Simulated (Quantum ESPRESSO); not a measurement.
# KMgF3 (Pm-3m): functionals and potentials for phonons, part 2 of 5

Wanted: the same phonon run on KMgF3 (Pm-3m) at several levels.

Quantum ESPRESSO 7.5; DFT LDA, scalar-relativistic, plane waves, PseudoDojo norm-conserving pseudopotentials.

So far. Step 2 (A first look): A gap of 7.0 eV opens on this mesh, so the crystal is taken as an insulator; the start stands at -4.6 GPa. Step 4 (Ground state): The cell stands at -0.02 GPa, close enough for phonons.

## 5. Linear response at Γ

At q = 0 one unit cell holds all displacements; symmetry groups them into irreducible representations that are solved one by one. The response to a field gives ε∞ and the Born charges, which polar modes need.

ph.in

```
phonons
&inputph
   prefix = 'x'
   outdir = './tmp'
   fildyn = 'g.dyn'
   tr2_ph = 1.0d-18
   epsil = .true.
/
0.000000000000 0.000000000000 0.000000000000
```

Launch:

```bash
> OMP_NUM_THREADS=1 mpirun -n 4 ph.x -nk 4 -in ph.in > ph.out
```

Output:

```text
[banners, grids, parts of the stress and lines that vanish by symmetry left out]
[banner, memory and clock lines left out]
Program PHONON v.7.5

     ./tmp/x.save/

     IMPORTANT: XC functional enforced from input :
     Exchange-correlation= PW
                           (   1   4   0   0   0   0   0)
     Any further DFT definition will be discarded
     Please, verify this is what you really want

     G-vector sticks info

     Reading collected, re-writing distributed wavefunctions in ./tmp/

     Number and degeneracy of irreps per q-point
       N         xq(1)         xq(2)         xq(3)   N irreps
       1   0.000000000   0.000000000   0.000000000       5
        3   3   3   3   3

     Calculation of q =    0.0000000   0.0000000   0.0000000

     phonons

     bravais-lattice index     =            0
     lattice parameter (alat)  =       7.3830  a.u.
     unit-cell volume          =     402.4423 (a.u.)^3
     number of atoms/cell      =            5
     number of atomic types    =            3
     kinetic-energy cut-off    =      84.0000  Ry
     charge density cut-off    =     336.0000  Ry
     convergence threshold     =      1.0E-18
     beta                      =       0.7000
     number of iterations used =            4
     Exchange-correlation= PW
                           (   1   4   0   0   0   0   0)

     celldm(1)=    7.38303  celldm(2)=    0.00000  celldm(3)=    0.00000
     celldm(4)=    0.00000  celldm(5)=    0.00000  celldm(6)=    0.00000

     crystal axes: (cart. coord. in units of alat)
               a(1) = (  1.0000  0.0000  0.0000 )
               a(2) = (  0.0000  1.0000  0.0000 )
               a(3) = (  0.0000  0.0000  1.0000 )

     reciprocal axes: (cart. coord. in units 2 pi/alat)
               b(1) = (  1.0000  0.0000  0.0000 )
               b(2) = (  0.0000  1.0000  0.0000 )
               b(3) = (  0.0000  0.0000  1.0000 )

     Atoms inside the unit cell:

     Cartesian axes

     site n.  atom      mass           positions (alat units)
        1  K      39.0983   tau(    1) = (    0.50000    0.50000    0.50000  )
        2  Mg     24.3050   tau(    2) = (    0.00000    0.00000    0.00000  )
        3  F      18.9984   tau(    3) = (    0.50000    0.00000    0.00000  )
        4  F      18.9984   tau(    4) = (    0.00000    0.50000    0.00000  )
        5  F      18.9984   tau(    5) = (    0.00000    0.00000    0.50000  )

     Computing dynamical matrix for
                    q = (   0.0000000   0.0000000   0.0000000 )

     49 Sym.Ops. (with q -> -q+G )

     G cutoff =  463.9259  (  41851 G-vectors)     FFT grid: ( 45, 45, 45)
     number of k points=    20
                       cart. coord. in units 2pi/alat
        k(    1) = (   0.0000000   0.0000000   0.0000000), wk =   0.0092593
        k(    2) = (   0.0000000   0.0000000   0.1666667), wk =   0.0555556
        k(    3) = (   0.0000000   0.0000000   0.3333333), wk =   0.0555556
        [... further k-points left out ...]

     PseudoPot. # 1 for K  read from file:
     ./pseudo/K.upf
     Pseudo is Norm-conserving + core correction, Zval =  9.0

     PseudoPot. # 2 for Mg read from file:
     ./pseudo/Mg.upf
     Pseudo is Norm-conserving, Zval = 10.0

     PseudoPot. # 3 for F  read from file:
     ./pseudo/F.upf
     Pseudo is Norm-conserving + core correction, Zval =  7.0

     Mode symmetry, O_h (m-3m)  point group:

     Electric field:
     Dielectric constant
     Born effective charges as d Force / d E

     Atomic displacements:
     There are    5 irreducible representations

     Representation     1      3 modes -  To be done

     Representation     2      3 modes -  To be done

     Representation     3      3 modes -  To be done

     Representation     4      3 modes -  To be done

     Representation     5      3 modes -  To be done

     Alpha used in Ewald sum =   2.8000

     Electric Fields Calculation

      iter #   1   av.it.:   6.7
      thresh= 1.000E-02 alpha_mix =  0.700 |ddv_scf|^2 =  1.689E-08

      [... iterations left out ...]
      iter #   8   av.it.:  13.1
      thresh= 3.149E-10 alpha_mix =  0.700 |ddv_scf|^2 =  6.742E-19

     End of electric fields calculation

          Dielectric constant in cartesian axis

          (       2.157656874       0.000000000       0.000000000 )
          (       0.000000000       2.157656874       0.000000000 )
          (       0.000000000       0.000000000       2.157656874 )

          Effective charges (d Force / dE) in cartesian axis without acoustic sum rule applied (asr)

           atom    1  K     Mean Z*:        1.19478
      Ex  (        1.19478        0.00000        0.00000 )
      Ey  (        0.00000        1.19478        0.00000 )
      Ez  (        0.00000        0.00000        1.19478 )
           atom    2  Mg    Mean Z*:        1.98947
      Ex  (        1.98947        0.00000        0.00000 )
      Ey  (        0.00000        1.98947        0.00000 )
      Ez  (        0.00000        0.00000        1.98947 )
           atom    3  F     Mean Z*:       -1.06112
      Ex  (       -1.25129        0.00000        0.00000 )
      Ey  (        0.00000       -0.96604        0.00000 )
      Ez  (        0.00000        0.00000       -0.96604 )
           atom    4  F     Mean Z*:       -1.06112
      Ex  (       -0.96604        0.00000        0.00000 )
      Ey  (        0.00000       -1.25129        0.00000 )
      Ez  (        0.00000        0.00000       -0.96604 )
           atom    5  F     Mean Z*:       -1.06112
      Ex  (       -0.96604        0.00000        0.00000 )
      Ey  (        0.00000       -0.96604        0.00000 )
      Ez  (        0.00000        0.00000       -1.25129 )

          Effective charges Sum: Mean:        0.00088
              0.00088        0.00000        0.00000
              0.00000        0.00088        0.00000
              0.00000        0.00000        0.00088

          Effective charges (d Force / dE) in cartesian axis with asr applied:
           atom    1  K     Mean Z*:        1.19460
      E*x (        1.19460        0.00000        0.00000 )
      E*y (        0.00000        1.19460        0.00000 )
      E*z (        0.00000        0.00000        1.19460 )
           atom    2  Mg    Mean Z*:        1.98929
      E*x (        1.98929        0.00000        0.00000 )
      E*y (        0.00000        1.98929        0.00000 )
      E*z (        0.00000        0.00000        1.98929 )
           atom    3  F     Mean Z*:       -1.06130
      E*x (       -1.25146        0.00000        0.00000 )
      E*y (        0.00000       -0.96621        0.00000 )
      E*z (        0.00000        0.00000       -0.96621 )
           atom    4  F     Mean Z*:       -1.06130
      E*x (       -0.96621        0.00000        0.00000 )
      E*y (        0.00000       -1.25146        0.00000 )
      E*z (        0.00000        0.00000       -0.96621 )
           atom    5  F     Mean Z*:       -1.06130
      E*x (       -0.96621        0.00000        0.00000 )
      E*y (        0.00000       -0.96621        0.00000 )
      E*z (        0.00000        0.00000       -1.25146 )

     Representation #   1 modes #   1   2   3

     Self-consistent Calculation

      iter #   1   av.it.:   7.2
      thresh= 1.000E-02 alpha_mix =  0.700 |ddv_scf|^2 =  7.338E-07

      [... iterations left out ...]
      iter #   9   av.it.:  12.6
      thresh= 1.106E-10 alpha_mix =  0.700 |ddv_scf|^2 =  1.827E-20

     End of self-consistent calculation

     Convergence has been achieved

     Representation #   2 modes #   4   5   6

     Self-consistent Calculation

      iter #   1   av.it.:   7.0
      thresh= 1.000E-02 alpha_mix =  0.700 |ddv_scf|^2 =  1.280E-06

      [... iterations left out ...]
      iter #   9   av.it.:  13.6
      thresh= 1.951E-10 alpha_mix =  0.700 |ddv_scf|^2 =  1.817E-20

     End of self-consistent calculation

     Convergence has been achieved

     Representation #   3 modes #   7   8   9

     Self-consistent Calculation

      iter #   1   av.it.:   6.3
      thresh= 1.000E-02 alpha_mix =  0.700 |ddv_scf|^2 =  5.850E-07

      [... iterations left out ...]
      iter #   8   av.it.:  13.7
      thresh= 3.145E-10 alpha_mix =  0.700 |ddv_scf|^2 =  7.796E-20

     End of self-consistent calculation

     Convergence has been achieved

     Representation #   4 modes #  10  11  12

     Self-consistent Calculation

      iter #   1   av.it.:   7.2
      thresh= 1.000E-02 alpha_mix =  0.700 |ddv_scf|^2 =  7.395E-07

      [... iterations left out ...]
      iter #   8   av.it.:  13.7
      thresh= 6.427E-10 alpha_mix =  0.700 |ddv_scf|^2 =  4.063E-19

     End of self-consistent calculation

     Convergence has been achieved

     Representation #   5 modes #  13  14  15

     Self-consistent Calculation

      iter #   1   av.it.:   6.8
      thresh= 1.000E-02 alpha_mix =  0.700 |ddv_scf|^2 =  3.624E-07

      [... iterations left out ...]
      iter #   7   av.it.:  13.2
      thresh= 1.653E-10 alpha_mix =  0.700 |ddv_scf|^2 =  3.448E-20

     End of self-consistent calculation

     Convergence has been achieved

     Number of q in the star =    1
     List of q in the star:
          1   0.000000000   0.000000000   0.000000000

          Dielectric constant in cartesian axis

          (       2.157656874       0.000000000       0.000000000 )
          (       0.000000000       2.157656874       0.000000000 )
          (       0.000000000       0.000000000       2.157656874 )

          Effective charges (d Force / dE) in cartesian axis without acoustic sum rule applied (asr)

           atom    1  K     Mean Z*:        1.19478
      Ex  (        1.19478        0.00000        0.00000 )
      Ey  (        0.00000        1.19478        0.00000 )
      Ez  (        0.00000        0.00000        1.19478 )
           atom    2  Mg    Mean Z*:        1.98947
      Ex  (        1.98947        0.00000        0.00000 )
      Ey  (        0.00000        1.98947        0.00000 )
      Ez  (        0.00000        0.00000        1.98947 )
           atom    3  F     Mean Z*:       -1.06112
      Ex  (       -1.25129        0.00000        0.00000 )
      Ey  (        0.00000       -0.96604        0.00000 )
      Ez  (        0.00000        0.00000       -0.96604 )
           atom    4  F     Mean Z*:       -1.06112
      Ex  (       -0.96604        0.00000        0.00000 )
      Ey  (        0.00000       -1.25129        0.00000 )
      Ez  (        0.00000        0.00000       -0.96604 )
           atom    5  F     Mean Z*:       -1.06112
      Ex  (       -0.96604        0.00000        0.00000 )
      Ey  (        0.00000       -0.96604        0.00000 )
      Ez  (        0.00000        0.00000       -1.25129 )

          Effective charges Sum: Mean:        0.00088
              0.00088        0.00000        0.00000
              0.00000        0.00088        0.00000
              0.00000        0.00000        0.00088

          Effective charges (d Force / dE) in cartesian axis with asr applied:
           atom    1  K     Mean Z*:        1.19460
      E*x (        1.19460        0.00000        0.00000 )
      E*y (        0.00000        1.19460        0.00000 )
      E*z (        0.00000        0.00000        1.19460 )
           atom    2  Mg    Mean Z*:        1.98929
      E*x (        1.98929        0.00000        0.00000 )
      E*y (        0.00000        1.98929        0.00000 )
      E*z (        0.00000        0.00000        1.98929 )
           atom    3  F     Mean Z*:       -1.06130
      E*x (       -1.25146        0.00000        0.00000 )
      E*y (        0.00000       -0.96621        0.00000 )
      E*z (        0.00000        0.00000       -0.96621 )
           atom    4  F     Mean Z*:       -1.06130
      E*x (       -0.96621        0.00000        0.00000 )
      E*y (        0.00000       -1.25146        0.00000 )
      E*z (        0.00000        0.00000       -0.96621 )
           atom    5  F     Mean Z*:       -1.06130
      E*x (       -0.96621        0.00000        0.00000 )
      E*y (        0.00000       -0.96621        0.00000 )
      E*z (        0.00000        0.00000       -1.25146 )

     Diagonalizing the dynamical matrix

     q = (    0.000000000   0.000000000   0.000000000 )

 **************************************************************************
     freq (    1) =       0.251204 [THz] =       8.379269 [cm-1]
     freq (    2) =       0.251204 [THz] =       8.379269 [cm-1]
     freq (    3) =       0.251204 [THz] =       8.379269 [cm-1]
     freq (    4) =       4.661893 [THz] =     155.503996 [cm-1]
     freq (    5) =       4.661893 [THz] =     155.503996 [cm-1]
     freq (    6) =       4.661893 [THz] =     155.503996 [cm-1]
     freq (    7) =       5.556656 [THz] =     185.350079 [cm-1]
     freq (    8) =       5.556656 [THz] =     185.350079 [cm-1]
     freq (    9) =       5.556656 [THz] =     185.350079 [cm-1]
     freq (   10) =       8.564780 [THz] =     285.690323 [cm-1]
     freq (   11) =       8.564780 [THz] =     285.690323 [cm-1]
     freq (   12) =       8.564780 [THz] =     285.690323 [cm-1]
     freq (   13) =      15.478978 [THz] =     516.323115 [cm-1]
     freq (   14) =      15.478978 [THz] =     516.323115 [cm-1]
     freq (   15) =      15.478978 [THz] =     516.323115 [cm-1]
 **************************************************************************

     Mode symmetry, O_h (m-3m)  point group:

     freq (   1-   3) =          8.4  [cm-1]   --> T_1u G_15  G_4- I
     freq (   4-   6) =        155.5  [cm-1]   --> T_1u G_15  G_4- I
     freq (   7-   9) =        185.4  [cm-1]   --> T_2u G_25  G_5-
     freq (  10-  12) =        285.7  [cm-1]   --> T_1u G_15  G_4- I
     freq (  13-  15) =        516.3  [cm-1]   --> T_1u G_15  G_4- I
```

Run time: 9.2 min. Hardware: 4 MPI ranks of Intel Xeon at 2.70GHz, shared host.

Numbers from this step:

```yaml
miss_of_the_charge_sum_rule: 8.80e-4 e
largest_acoustic_frequency_at_the_zone_centre_before_the_sum_rule: 8.38 cm⁻¹
highest_optical_zone_centre_mode_no_lo_to_term: 516.3 cm⁻¹
lowest_optical_zone_centre_mode: 155.5 cm⁻¹
mean_high_frequency_dielectric_constant: 2.158
largest_born_charge_in_size_third_of_the_trace: 1.990 e
```

Born charge (rows field, columns displacement), before the sum rule (e), principal values of the symmetric part by kind of site:

| atom | atoms with these values | low | middle | high | mean |
| --- | --- | --- | --- | --- | --- |
| K1 | 1 | 1.19 | 1.19 | 1.19 | 1.19 |
| Mg2 | 1 | 1.99 | 1.99 | 1.99 | 1.99 |
| F3 | 3 | -1.25 | -0.97 | -0.97 | -1.06 |

In full for Mg2:

```
1.99 0.00 0.00
0.00 1.99 0.00
0.00 0.00 1.99
```

High-frequency dielectric tensor:

```
2.16 0.00 0.00
0.00 2.16 0.00
0.00 0.00 2.16
```

The acoustic modes at Γ come out as far as 8.4 cm⁻¹ from zero, where they should vanish, a small numerical error; the Born charges miss their sum rule by 8.8e-4 e, which is good.

## 6. Modes with the sum rule

A rigid shift of the crystal must cost nothing, but grids and finite bases break this; the acoustic sum rule is imposed before the matrix is diagonalised again. With Born charges the intensities follow, and the static dielectric tensor.

dynmat.in

```
&input
   fildyn = 'g.dyn'
   asr = 'simple'
   fileig = 'dynmat.eig'
   lperm = .true.
/
```

Launch:

```bash
> dynmat.x -in dynmat.in > dynmat.out
```

Output:

```text
[banner, memory and clock lines left out]
Program DYNMAT v.7.5

     Reading Dynamical Matrix from file g.dyn
     ...Force constants read
     ...epsilon and Z* read
     A direction for q was not specified:TO-LO splitting will be absent

     Polarizability (A^3 units)
     multiply by 0.721560 for Clausius-Mossotti correction
         5.493853    0.000000    0.000000
         0.000000    5.493853    0.000000
         0.000000    0.000000    5.493853

     IR activities are in (D/A)^2/amu units

# mode   [cm-1]    [THz]      IR
    1     -0.00   -0.0000    0.0000
    2     -0.00   -0.0000    0.0000
    3      0.00    0.0000    0.0000
    4    155.45    4.6602    1.8126
    5    155.45    4.6602    1.8126
    6    155.45    4.6602    1.8126
    7    185.38    5.5577    0.0000
    8    185.38    5.5577    0.0000
    9    185.38    5.5577    0.0000
   10    285.44    8.5571    2.8381
   11    285.44    8.5571    2.8381
   12    285.44    8.5571    2.8381
   13    516.21   15.4755    4.1170
   14    516.21   15.4755    4.1170
   15    516.21   15.4755    4.1170

Electronic dielectric permittivity tensor (relative, adimensional)
         2.157657    0.000000    0.000000
         0.000000    2.157657    0.000000
         0.000000    0.000000    2.157657

 ... with zone-center polar mode contributions
         6.638877    0.000000   -0.000000
         0.000000    6.638877    0.000000
        -0.000000    0.000000    6.638877

[end of the log left out, with the tail of the file of modes that dynmat.x writes under the same name]
```

The job ended after 0.79 s (1 thread).

Read from the output:

```yaml
highest_optical_zone_centre_mode_no_lo_to_term: 516.2 cm⁻¹
lowest_optical_zone_centre_mode: 155.4 cm⁻¹
mean_static_dielectric_constant: 6.639
```

Unit eigenvectors of the mass-weighted matrix after the sum rule; no LO-TO term. The modes at Γ (shares of kinetic energy by element, %):

| mode | frequency (cm⁻¹) | symmetry | K % | Mg % | F % |
| --- | --- | --- | --- | --- | --- |
| 1 | 0.0 | acoustic | 32 | 20 | 47 |
| 2 | 0.0 | acoustic | 32 | 20 | 47 |
| 3 | 0.0 | acoustic | 32 | 20 | 47 |
| 4 | 155.4 | T1u | 67 | 5 | 28 |
| 5 | 155.4 | T1u | 67 | 5 | 28 |
| 6 | 155.4 | T1u | 67 | 5 | 28 |
| 7 | 185.4 | T2u | 0 | 0 | 100 |
| 8 | 185.4 | T2u | 0 | 0 | 100 |
| 9 | 185.4 | T2u | 0 | 0 | 100 |
| 10 | 285.4 | T1u | 1 | 41 | 58 |
| 11 | 285.4 | T1u | 1 | 41 | 58 |
| 12 | 285.4 | T1u | 1 | 41 | 58 |
| 13 | 516.2 | T1u | 0 | 33 | 67 |
| 14 | 516.2 | T1u | 0 | 33 | 67 |
| 15 | 516.2 | T1u | 0 | 33 | 67 |

Displacements in mode 5 (155.4 cm⁻¹), the largest set to 1:
```
K1   0.22 -0.06  1.00
Mg2 -0.08  0.02 -0.36
F3  -0.10  0.03 -0.58
F4  -0.12  0.03 -0.58
F5  -0.12  0.03 -0.44
```

Displacements in mode 8 (185.4 cm⁻¹), the largest set to 1:
```
K1   0.00  0.00  0.00
Mg2  0.00  0.00  0.00
F3   0.00 -0.19  1.00
F4   0.27  0.00 -1.00
F5  -0.27  0.19  0.00
```

Degenerate modes summed, no LO-TO term. Infrared lines, with heights relative to the strongest:

| position (cm⁻¹) | lines merged | label | IR intensity, relative |
| --- | --- | --- | --- |
| 155 | 3 | T1u | 44 |
| 185 | 3 | T2u | 0.0 |
| 285 | 3 | T1u | 69 |
| 516 | 3 | T1u | 100 |

Static dielectric tensor (ions relaxed, fixed cell):

```
6.64 0.00 0.00
0.00 6.64 0.00
0.00 0.00 6.64
```

The rule moves no optical mode by more than 0.3 cm⁻¹.

## 7. Modes along a direction of q (1 0 0)

A longitudinal polar mode sets up a macroscopic field that stiffens it; the term hangs on the direction from which q goes to zero.

dynmat.in

```
&input
   fildyn = 'g.dyn'
   asr = 'simple'
   fileig = 'dynmat.eig'
   q(1) = 1.0
   q(2) = 0.0
   q(3) = 0.0
/
```

Launch:

```bash
> dynmat.x -in dynmat.in > dynmat.out
```

Output:

```text
[banner, memory and clock lines left out]
Program DYNMAT v.7.5

     Reading Dynamical Matrix from file g.dyn
     ...Force constants read
     ...epsilon and Z* read

     Polarizability (A^3 units)
     multiply by 0.721560 for Clausius-Mossotti correction
         5.493853    0.000000    0.000000
         0.000000    5.493853    0.000000
         0.000000    0.000000    5.493853

     IR activities are in (D/A)^2/amu units

# mode   [cm-1]    [THz]      IR
    1     -0.00   -0.0000    0.0000
    2     -0.00   -0.0000    0.0000
    3     -0.00   -0.0000    0.0000
    4    155.45    4.6602    1.8126
    5    155.45    4.6602    1.8126
    6    185.38    5.5577    0.0000
    7    185.38    5.5577    0.0000
    8    185.38    5.5577    0.0000
    9    192.17    5.7612    0.2882
   10    285.44    8.5571    2.8381
   11    285.44    8.5571    2.8381
   12    349.10   10.4658    1.7123
   13    516.21   15.4755    4.1170
   14    516.21   15.4755    4.1170
   15    598.86   17.9533    6.7673

[end of the log left out, with the tail of the file of modes that dynmat.x writes under the same name]
```

The job ended after 0.71 s (1 thread).

Numbers from this step:

```yaml
highest_mode_moved_by_the_lo_to_term: 598.9 cm⁻¹
```

Zone-centre frequencies as printed; negative means imaginary. Modes:

| mode | frequency (cm⁻¹) |
| --- | --- |
| 1 | 0 |
| 2 | 0 |
| 3 | 0 |
| 4 | 155.4 |
| 5 | 155.4 |
| 6 | 185.4 |
| 7 | 185.4 |
| 8 | 185.4 |
| 9 | 192.2 |
| 10 | 285.4 |
| 11 | 285.4 |
| 12 | 349.1 |
| 13 | 516.2 |
| 14 | 516.2 |
| 15 | 598.9 |

The field moves 3 modes; the highest of them now lies at 599 cm⁻¹, where the highest that moved away lay at 516.

(Part 2 of 5 ends here.)

[Host names and launcher messages were left out of these logs when they were recorded.]

[Logs are printed without paths, hosts, clocks, repeated set-up lines and the standing remarks that a program may print on its own settings, such as how far it seeks lower states.]

[Hosts, paths, dates, database ids (printed as entryN), source tags and the programs' standing remarks are cut or masked in the printed files.]
